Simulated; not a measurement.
# BeSe: B_T against temperature, fitted and tested on a withheld row

The database entry behind the starting cell differs from later determinations by our own check (about 1.3 % short), so it need not match the best structure at ambient conditions.

System: BeSe, 1 Be and 1 Se in the cell, space group F-43m. Cell as run: a = 3.694, b = 3.694, c = 3.694 Å, angles 60.0, 60.0, 60.0°, 2 atoms. From the study “Quasi-harmonic thermodynamics of BeSe (F-43m)”.

Method: DFT RPBE, scalar-relativistic, plane waves, PAW. Settings shared by all rows: cutoff 487.2 eV, 8×8×8 k-mesh, fixed occupations, 2×2×2 q-mesh. The program's warnings: phonon interpolation lacks quadrupole term and thermal expansion settings.

Quasi-harmonic; a, b, c are the run's own cell vectors.

The table, with one value held back:

```csv
temperature (K),B_T (GPa)
0,69.00
50,68.98
100,68.86
150,68.61
200,68.27
250,67.86
298.15,67.43
300,67.42
350,66.96
400,66.48
450,66.00
500,65.51
550,65.01
600,64.51
650,64.01
700,?
750,62.99
800,62.48
```

Choose a law, fit it, and give the withheld B_T (temperature = 700 K).

**Law.** Once most modes are excited, both the growth of the volume and the vibrations' own part of the curvature go almost in proportion to T, so B_T is close to a straight line. Only rows from 300 K up are used. In symbols, B_T = c0 + c1 τ, τ = T/100 K, with B_T in GPa.

**Fit.** Least squares on 10 rows: the means are 5.35 for τ and 65.137 for the value; the sums about the means are Sxx = 25.025 and Sxy = -24.7945. So c1 = Sxy/Sxx = -0.99079 and c0 = 65.137 − c1 × 5.35 = 70.4377.

```csv
temperature (K),τ,computed,fit,computed − fit
300,3,67.42,67.465,-0.045
350,3.5,66.96,66.970,-0.010
400,4,66.48,66.475,0.005
450,4.5,66.00,65.979,0.021
500,5,65.51,65.484,0.026
550,5.5,65.01,64.988,0.022
600,6,64.51,64.493,0.017
650,6.5,64.01,63.998,0.012
750,7.5,62.99,63.007,-0.017
800,8,62.48,62.511,-0.031
```

The modulus falls by 0.991 GPa for each 100 K, 1.5 % of its value at 300 K.

**Prediction.** At temperature = 700 K, τ = 7, so the law predicts 63.502 GPa. The computed value is 63.50 GPa, within one unit of its last digit of the prediction. The row lies between fitted rows, so this is an interpolation. The miss is of the size of the rounding of the printed values.

The run (DFPT phonons and thermal expansion, RPBE, BeSe, 2 atoms, k-mesh 8×8×8, cutoff 487.2 eV, q-mesh 2×2×2) took 97 s on 2 threads of Intel Xeon 6975P-C (Granite Rapids), shared host.

[Logs are printed without paths, hosts, clocks, repeated set-up lines and the standing remarks that a program may print on its own settings, such as how far it seeks lower states.]

[Hosts, paths, dates, database ids (printed as entryN), source tags and the programs' standing remarks are cut or masked in the printed files.]

[A step with changed settings may run another functional than the one named; its input shows which.]

[Pressures of single members of a volume series are the stress at the run's cutoff; with an incomplete basis they can lie off −dE/dV of the same runs, and they are not shown converged.]
